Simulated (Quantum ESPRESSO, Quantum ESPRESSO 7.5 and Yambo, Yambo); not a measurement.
## Beyond one shot: TlBr (Pm-3m)

Wanted: G0W0 and self-consistent gaps of TlBr (Pm-3m).

Method: PBE and many-body steps on it, plane waves, in Quantum ESPRESSO 7.5 and Yambo 5.3.0.

### 1. Set-up

It takes space group Pm-3m (No. 221, cubic). Conventional cell: a = 3.980 Å, b = 3.980 Å, c = 3.980 Å, α = 90.00°, β = 90.00°, γ = 90.00°. Nearest to Tl lie 8 Br at 3.45 Å. Nearest to Br lie 8 Tl at 3.45 Å. Farther neighbours and most contacts between anions are not listed.

Coordinates:

```cif
data_structure
_symmetry_space_group_name_H-M 'Pm-3m'
_symmetry_Int_Tables_number 221
_cell_length_a 3.9800
_cell_length_b 3.9800
_cell_length_c 3.9800
_cell_angle_alpha 90.000
_cell_angle_beta 90.000
_cell_angle_gamma 90.000
_cell_volume 63.04
loop_
_atom_site_label
_atom_site_type_symbol
_atom_site_symmetry_multiplicity
_atom_site_Wyckoff_symbol
_atom_site_fract_x
_atom_site_fract_y
_atom_site_fract_z
_atom_site_occupancy
Tl1 Tl 1 a 0.00000 0.00000 0.00000 1
Br1 Br 1 b 0.50000 0.50000 0.50000 1
```

The cell and positions come from the Crystallography Open Database and are kept as given unless a step says otherwise. Spin-orbit coupling is left out unless a step names it.

### 2. Empty states on the mesh, 4×4×4 mesh, 111 bands

This step: Quantum ESPRESSO 7.5; DFT, PBE, plane waves, norm-conserving pseudopotentials.

The sums over transitions need many empty states on a uniform mesh; this step solves for them.

pw.in

```
&control
  calculation = 'nscf'
  prefix = 'x'
  outdir = 'o'
  pseudo_dir = 'pseudo'
/
&system
  ibrav = 0
  nat = 2
  ntyp = 2
  ecutwfc = 76.0
  nbnd = 111
  force_symmorphic = .true.
/
&electrons
  conv_thr = 1e-9
  electron_maxstep = 80
  diago_full_acc = .true.
  diago_thr_init = 5e-6
/
ATOMIC_SPECIES
  Tl 204.38 Tl.upf
  Br 79.904 Br.upf
CELL_PARAMETERS angstrom
  3.9800000000 0.0000000000 0.0000000000
  0.0000000000 3.9800000000 0.0000000000
  0.0000000000 0.0000000000 3.9800000000
ATOMIC_POSITIONS crystal
  Tl 0.0000000000 0.0000000000 0.0000000000
  Br 0.5000000000 0.5000000000 0.5000000000
K_POINTS automatic
  4 4 4 0 0 0
```

Command:

```console
$ OMP_NUM_THREADS=1 mpirun -n 4 pw.x -nk 4 -in pw.in > pw.out
```

Log:

```text
Program PWSCF v.7.5 starts

     This program is part of the open-source Quantum ESPRESSO suite
     for quantum simulation of materials; please cite
         "P. Giannozzi et al., J. Phys.:Condens. Matter 21 395502 (2009);
         "P. Giannozzi et al., J. Phys.:Condens. Matter 29 465901 (2017);
         "P. Giannozzi et al., J. Chem. Phys. 152 154105 (2020);
     in publications or presentations arising from this work. More details at

     Atomic positions and unit cell read from directory:
     o/x.save/

     Message from routine setup:
[...]
66.3642  66.7620  66.7620  67.0119  67.0410  67.0410  68.7298  68.7298
    68.7373  68.8650  68.8650  70.9730  71.0863  71.2131  72.3931  72.8685
    72.8898  73.6512  73.6512  74.6230  74.6231  75.9899  75.9900

          k = 0.0000 0.2500 0.2500 (  4741 PWs)   bands (ev):

     [... further k-points ...]

     highest occupied, lowest unoccupied level (ev):     7.5293    9.3938

     XML data file, pseudopotentials, collected wavefunctions

=------------------------------------------------------------------------------=
   JOB DONE.
=------------------------------------------------------------------------------=
```

Wall time 6.6 s (4 MPI ranks of Intel Xeon 6975P-C (Granite Rapids), shared host); peak memory 0.42 GiB.

Numbers from this step:

```
gap                                                           : 1.864 eV
k of the valence top                                          : 0, 0, -0.5
k of the conduction bottom                                    : 0, 0, -0.5
least direct gap                                              : 1.864 eV
k points computed                                             : 10
lowest point of the top converged band, above the valence top : 67.5751 eV
```

On this mesh the gap is 1.864 eV.

The density comes from a self-consistent run that is not shown.

### 3. Conversion and set-up

This step: Yambo 5.3.0; conversion and set-up on PBE, plane waves, norm-conserving pseudopotentials.

The states are converted to the many-body program's format and the q mesh is built.

Command:

```console
$ (cd o/x.save; p2y > p2y.log; mv SAVE ../..); yambo > setup.log
```

Log:

```text
 Yambo, version 5.3.0

 [02] CORE Variables Setup
 =========================

  [02.01] Unit cells
  ==================

  Cell kind             :  CUB
  Atoms in the cell     :  Tl  Br
  number of Tl atoms    :  1
  number of Br atoms    :  1

  List of atomic masses
  Mass of Tl    :  204.3800
  Mass of Br    :  79.90400

  List of atomic coordinates    : [cc]
  Tl1       :  0.000000  0.000000  0.000000  order 1
  Br1       :  3.760555  3.760555  3.760555  order 2

  Alat factors          :  7.521110  7.521110  7.521110 [a.u.]
  Direct lattice volume :  425.4473 [a.u.]
[...]
IBZ Q-points                                      :  10
 BZ  Q-points                                      :   64

 K/Q-points units:
 rlu = crystal or reduced units; cc = cartesian coordinates; iku = interal k-units

 Q [ 1]         [rlu]:  0.000000  0.000000  0.000000
 Q [ 2]         [rlu]:  0.000000  0.000000  0.250000
 Q [ 3]         [rlu]:  0.000000  0.000000 -0.500000
[...]
Q [ 8]         [rlu]:  0.250000  0.250000 -0.500000
 Q [ 9]         [rlu]:  0.250000 -0.500000 -0.500000
 Q [10]         [rlu]: -0.500000 -0.500000 -0.500000

  [03.01] X indexes
  =================

   [03.01.01] Sigma indexes
   ========================

 [06] Game Over & Game summary
```

### 4. G0W0

G0W0 replaces the xc potential by the self-energy, built once from these orbitals. Only a window of levels is corrected, while the sums run over the empty bands that the input names.

This step: G0W0 on PBE, plane waves, norm-conserving pseudopotentials.

gw1.in

```
HF_and_locXC
gw0
dyson
ppa
em1d
rim_cut
RandQpts= 1000000
RandGvec= 1 RL
EXXRLvcs= 76 Ry
VXCRLvcs= 304 Ry
Chimod= "HARTREE"
% BndsRnXp
 1 | 111 |
%
NGsBlkXp= 11 Ry
% LongDrXp
 1 | 1 | 1 |
%
% GbndRnge
 1 | 111 |
%
DysSolver= "n"
ExtendOut
PPAPntXp= 27.21138 eV
% QPkrange
 1 | 10 | 11 | 23 |
%
```

Command:

```console
$ OMP_NUM_THREADS=1 mpirun -n 4 yambo -F gw1.in -J gw1 -C gw1 > gw1.log
```

Log:

```text
 Yambo, version 5.3.0

 [02] CORE Variables Setup
 =========================

  [... cell, symmetries and grids as in the set-up ...]

  [02.05] Energies & Occupations
  ==============================

  [X] === General ===
  [X] Electronic Temperature                        :  0.000000  0.000000 [eV K]
  [X] Bosonic    Temperature                        :  0.000000  0.000000 [eV K]
  [X] Finite Temperature mode                       : no
  [X] El. density                                   :  0.60275E+24 [cm-3]
  [X] Fermi Level                                   :  7.529349 [eV]

  [X] === Gaps and Widths ===
  [X] Conduction Band Min                           :  1.864467 [eV]
  [X] Valence Band Max                              :  0.000000 [eV]
  [X] Filled Bands                                  :  19
  [X] Empty Bands                                   :   20  111
  [X] Direct Gap                                    :  1.864467 [eV]
  [X] Direct Gap localized at k                     :  3
  [X] Indirect Gap                                  :  1.864467 [eV]
  [X] Indirect Gap between kpts                     :  3  3
  [X] Last valence band width                       :  1.916830 [eV]
  [X] 1st conduction band width                     :  5.155643 [eV]

 [03] Transferred momenta grid and indexing
 ==========================================

 IBZ Q-points                                      :  10
 BZ  Q-points                                      :   64

 K/Q-points units:
 rlu = crystal or reduced units; cc = cartesian coordinates; iku = interal k-units

 Q [ 1]         [rlu]:  0.000000  0.000000  0.000000
 Q [ 2]         [rlu]:  0.000000  0.000000  0.250000
 Q [ 3]         [rlu]:  0.000000  0.000000 -0.500000
 Q [ 4]         [rlu]:  0.000000  0.250000  0.250000
 Q [ 5]         [rlu]:  0.000000  0.250000 -0.500000
 Q [ 6]         [rlu]:  0.000000 -0.500000 -0.500000
 Q [ 7]         [rlu]:  0.250000  0.250000  0.250000
 Q [ 8]         [rlu]:  0.250000  0.250000 -0.500000
 Q [ 9]         [rlu]:  0.250000 -0.500000 -0.500000
 Q [10]         [rlu]: -0.500000 -0.500000 -0.500000

 [04] Coloumb potential Random Integration (RIM)
 ===============================================

  [04.01] RIM initialization
  ==========================

  * Diagonal components only detected *

  8 x (sBL volume)        :  0.072879 [a.u.]
  sBZ random points       :  1000000
  Points outside the sBZ  :   7992674
  RL volume               :  0.583034 [a.u.]
  Integrated volume       :  0.583568 [a.u.]

  [04.02] RIM integrals
  =====================

  Gamma point sphere radius             :  0.075768 [a.u.]
  Points outside the sphere             :   799758
  [Int_sBZ(q=0) 1/q^2]*(Vol_sBZ)^(-1/3) =:  7.677921
                                 should be <:  7.795600

  Summary of Coulomb integrals for non-metallic bands |Q|[au] RIM/Bare

  Q [1] 0.100000E-4 0.984904 * Q [2] 0.208852 1.050352
  Q [4] 0.295361 1.048056 * Q [7] 0.361742 1.034451
  Q [3] 0.417703 1.019613 * Q [5] 0.467007 1.017752
  Q [8] 0.511580 1.015471 * Q [6] 0.590722 1.012155
  Q [9] 0.626555 1.010963 * Q [10] 0.723483 1.008585

 [05] Dipoles
 ============

  [05.01] Setup: observables and procedures
  =========================================

 [06] Dynamic Dielectric Matrix (PPA)
 ====================================

 [WR./gw1//ndb.pp]---------------------------------------------------------------
  Brillouin Zone Q/K grids (IBZ/BZ)                :   10   64   10   64
  RL vectors                                       :   6031 [WF]
  Coulomb cutoff potential                         : none
  Electronic Temperature                           :  0.000000 [K]
  Bosonic    Temperature                           :  0.000000 [K]
  PPA    diel. fun.  energies                      : Perdew, Burke & Ernzerhof(X)+Perdew, Burke & Ernzerhof(C)
  wavefunctions                                    : Perdew, Burke & Ernzerhof(X)+Perdew, Burke & Ernzerhof(C)
  Global Gauge                                     : length
[...]
X e/h energy range                               : -1.000000 -1.000000 [eV]
  X Time ordering                                  : R
  X Hxc Kernel                                     : HARTREE
  X Drude frequency                                :  0.000000  0.000000
  X poles                                          :  100.0000 [o/o]
  RL vectors in the sum                            :   6031
  [r,Vnl] included                                 : yes
  Field direction                                  :  0.577350E-5  0.577350E-5  0.577350E-5
  BZ energy Double Grid                            : no
  BZ energy DbGd points                            : 0
  BZ Q point size factor                           : -1.000000
  X Optical Averaged directions                    : none

 [07] Local Exchange-Correlation + Non-Local Fock
 ================================================

 [VXC] Plane waves :   38089
 [EXS] Plane waves :   4801

 QP @ state[ 1 ] K range:   1  10
 QP @ state[ 1 ] b range:  11  23

 [xc] Functional : Perdew, Burke & Ernzerhof(X)+Perdew, Burke & Ernzerhof(C)
 [xc] LIBXC used to calculate xc functional
  PP Number of Atomic Species                      :  2
  NLCC RL compoments                               :   38089
  PP Number of Atomic Species                      :  2
  NLCC RL compoments                               :   38089

 [xc] E_xc :  -27.31938 [Ha]
      E_xc :  -54.63876 [Ry]

  Local XC kind (lXC) : Perdew, Burke & Ernzerhof(X)+Perdew, Burke & Ernzerhof(C)
  Non-Local XC kind (nlXC) : Hartree-Fock

  Corrections @ K [1] :  [eV]
 <11|nlXC|11> = -31.04822 -0.15595E-16 <11|lXC|11> = -24.04315  0.000000
 <12|nlXC|12> = -31.04822 -0.91972E-17 <12|lXC|12> = -24.04315  0.000000
 <13|nlXC|13> = -31.49240  0.95622E-17 <13|lXC|13> = -24.46850  0.000000
 <14|nlXC|14> = -31.49238  0.46673E-17 <14|lXC|14> = -24.46850 -0.47204E-16
 <15|nlXC|15> = -31.49238 -0.24318E-17 <15|lXC|15> = -24.46850  0.000000
 <16|nlXC|16> = -15.55266  0.98021E-17 <16|lXC|16> = -12.36637  0.000000
[...]
Corrections @ K [2] :  [eV]
[...]
Corrections @ K [3] :  [eV]
[...]
Corrections @ K [4] :  [eV]
[...]
Corrections @ K [5] :  [eV]
[...]
[... 4 further k-points ...]
  Corrections @ K [10] :  [eV]
[...]
<21|nlXC|21> = -5.384014 -0.53584E-18 <21|lXC|21> = -8.827225 -0.11801E-16
 <22|nlXC|22> = -5.383925  0.32999E-17 <22|lXC|22> = -8.827226  0.18882E-15
 <23|nlXC|23> = -6.446399  0.32785E-18 <23|lXC|23> = -11.19059  0.000000

  [07.01] Hartree-Fock occupations report
  =======================================

  [Hartree-Fock] === General ===
  [Hartree-Fock] Electronic Temperature             :  0.000000  0.000000 [eV K]
  [Hartree-Fock] Bosonic    Temperature             :  0.000000  0.000000 [eV K]
  [Hartree-Fock] Finite Temperature mode            : no
  [Hartree-Fock] El. density                        :  0.60275E+24 [cm-3]
  [Hartree-Fock] Fermi Level                        :  7.529349 [eV]

  [Hartree-Fock] === Gaps and Widths ===
  [Hartree-Fock] Conduction Band Min                :  5.091795 [eV]
  [Hartree-Fock] Valence Band Max                   : -3.314796 [eV]
  [Hartree-Fock] Filled Bands                       :  19
  [Hartree-Fock] Empty Bands                        :   20  111
  [Hartree-Fock] Direct Gap                         :  8.406590 [eV]
  [Hartree-Fock] Direct Gap localized at k          :  3
  [Hartree-Fock] Indirect Gap                       :  8.406590 [eV]
  [Hartree-Fock] Indirect Gap between kpts          :  3  3
  [Hartree-Fock] Last valence band width            :  3.627588 [eV]
  [Hartree-Fock] 1st conduction band width          :  6.234436 [eV]

 [08] Dyson equation: Newton solver
 ==================================

  [08.01] G0W0 (W PPA)
  ====================

  [  GW  ] Bands range     :    1  111
  [GW/PPA] G damping       :  0.100000 [eV]

  QP @ state[ 1 ] K range:   1  10
  QP @ state[ 1 ] b range:  11  23

   Sc/G bands                                       :    1  111
   Sc/G damping                                     :  0.100000 ev
   Sc bands terminator                              : no
   Sx RL components                                 :   4801

   QP @ state[ 1 ] K range                          :   1  10
   QP @ state[ 1 ] b range                          :  11  23
   GF energies kind                                 : Perdew, Burke & Ernzerhof(X)+Perdew, Burke & Ernzerhof(C)
   GF WF`s kind                                     : Perdew, Burke & Ernzerhof(X)+Perdew, Burke & Ernzerhof(C)
   Xs energies kind                                 : Perdew, Burke & Ernzerhof(X)+Perdew, Burke & Ernzerhof(C)
   Xs WF`s kind                                     : Perdew, Burke & Ernzerhof(X)+Perdew, Burke & Ernzerhof(C)

 [11] Game Over & Game summary
```

Numbers from this step:

```
G0W0 gap on the mesh                         : 3.395 eV
starting gap on the mesh                     : 1.864 eV
k of the valence top                         : 0, 0, -0.5
k of the conduction bottom                   : 0, 0, -0.5
least direct G0W0 gap on the computed points : 3.395 eV
Z at the valence top                         : 0.8095
Z at the conduction bottom                   : 0.8334
```

The gap on the mesh goes from 1.86 eV to 3.39 eV, a correction of +1.53 eV.

### 5. evGW0, cycle 1

This step: evGW0 on PBE, plane waves, norm-conserving pseudopotentials.

gw2.in, as its differences from gw1.in of step 4:

```diff
@@ -27 +27,2 @@
 %
+GfnQPdb= "E < ./gw1/ndb.QP"
```

Command:

```console
$ OMP_NUM_THREADS=1 mpirun -n 4 yambo -F gw2.in -J gw2,gw1_W -C gw2 > gw2.log
```

Log:

```text
 Yambo, version 5.3.0

 [02] CORE Variables Setup
 =========================

  [... cell, symmetries and grids as in the set-up ...]

  [02.05] Energies & Occupations
  ==============================

  [X] === General ===
  [X] Electronic Temperature                        :  0.000000  0.000000 [eV K]
  [X] Bosonic    Temperature                        :  0.000000  0.000000 [eV K]
  [X] Finite Temperature mode                       : no
  [X] El. density                                   :  0.60275E+24 [cm-3]
  [X] Fermi Level                                   :  7.529349 [eV]

  [X] === Gaps and Widths ===
  [X] Conduction Band Min                           :  1.864467 [eV]
  [X] Valence Band Max                              :  0.000000 [eV]
  [X] Filled Bands                                  :  19
  [X] Empty Bands                                   :   20  111
  [X] Direct Gap                                    :  1.864467 [eV]
  [X] Direct Gap localized at k                     :  3
  [X] Indirect Gap                                  :  1.864467 [eV]
  [X] Indirect Gap between kpts                     :  3  3
  [X] Last valence band width                       :  1.916830 [eV]
  [X] 1st conduction band width                     :  5.155643 [eV]

 [03] Transferred momenta grid and indexing
 ==========================================

 IBZ Q-points                                      :  10
 BZ  Q-points                                      :   64

 K/Q-points units:
 rlu = crystal or reduced units; cc = cartesian coordinates; iku = interal k-units

 Q [ 1]         [rlu]:  0.000000  0.000000  0.000000
 Q [ 2]         [rlu]:  0.000000  0.000000  0.250000
 Q [ 3]         [rlu]:  0.000000  0.000000 -0.500000
[...]
[G+QP] Direct Gap localized at k                  :  3
  [G+QP] Indirect Gap                               :  3.394543 [eV]
  [G+QP] Indirect Gap between kpts                  :  3  3
  [G+QP] Last valence band width                    :  2.234366 [eV]
  [G+QP] 1st conduction band width                  :  5.284496 [eV]

  [coarse-grid] Minimum Bare Gap        [ev]:  1.864467
  [coarse-grid] Minimum Gap Correction  [ev]:  1.530075

  Eqp @ K [ 1]
  -128.0595  -72.0892  -72.0892  -72.0892  -60.7773  -60.7773  -60.7773  -60.7769
  -60.77693 -14.14687 -10.48215 -10.48003 -10.31730 -10.31804 -10.31670  -4.52371
  -1.605572 -1.605604 -1.605580  8.679038  8.679111  9.173111  9.173092  8.962398
[...]
Eqp @ K [ 2]
[...]
Eqp @ K [ 3]
[...]
Eqp @ K [ 8]
[...]
Eqp @ K [ 9]
[...]
14.60877  18.08061  18.69595  18.69595  19.15291  19.15291  19.15291  22.09587
   22.09587  22.09587  23.47323  23.47323  23.47323  24.56325  24.56325  24.56325

 [07] Dipoles
 ============

  [07.01] Setup: observables and procedures
  =========================================

 [08] Dynamic Dielectric Matrix (PPA)
 ====================================

   Sc/G bands                                       :    1  111
   Sc/G damping                                     :  0.100000 ev
   Sc bands terminator                              : no
   Sx RL components                                 :   4801

   QP @ state[ 1 ] K range                          :   1  10
   QP @ state[ 1 ] b range                          :  11  23
   GF energies kind                                 : Perdew, Burke & Ernzerhof(X)+Perdew, Burke & Ernzerhof(C)+ E < ./gw1/ndb.QP + @E Fit
   GF WF`s kind                                     : Perdew, Burke & Ernzerhof(X)+Perdew, Burke & Ernzerhof(C)
   Xs energies kind                                 : Perdew, Burke & Ernzerhof(X)+Perdew, Burke & Ernzerhof(C)
   Xs WF`s kind                                     : Perdew, Burke & Ernzerhof(X)+Perdew, Burke & Ernzerhof(C)

 [13] Game Over & Game summary
```

This step gave:

```yaml
quasiparticle_gap_on_the_mesh: 3.547 eV
gap_of_the_density_functional_on_the_mesh: 1.864 eV
k_of_the_valence_top: 0, 0, -0.5
k_of_the_conduction_bottom: 0, 0, -0.5
least_direct_quasiparticle_gap_on_the_computed_points: 3.547 eV
z_at_the_valence_top: 0.8141
z_at_the_conduction_bottom: 0.8482
```

Against G0W0 in Yambo (4×4×4 mesh, 111 bands, screening to 149.7 eV, Godby-Needs plasmon pole), the gap moves by +0.152 eV.

The program's own table gives 3.779 eV, which is too large where the input levels are shifted: this version takes Σc at the unshifted level E₀, yet steps from the shifted one. The value above is the Newton step from E₀, E₀ + Z(Σc + Σx − Vxc), rebuilt from the printed columns.

(Continued in part 2 of 2.)

[Paths, hosts, dates, memory and timing lines, banners, echoed tables and standing remarks are left out of the program output.]

[Logs are printed without paths, hosts, clocks, repeated set-up lines and the standing remarks that a program may print on its own settings, such as how far it seeks lower states.]

[Runs of the session that timed out or met a known fault of the program may be left out.]

[Hosts, paths, dates, database ids (printed as entryN), source tags and the programs' standing remarks are cut or masked in the printed files.]
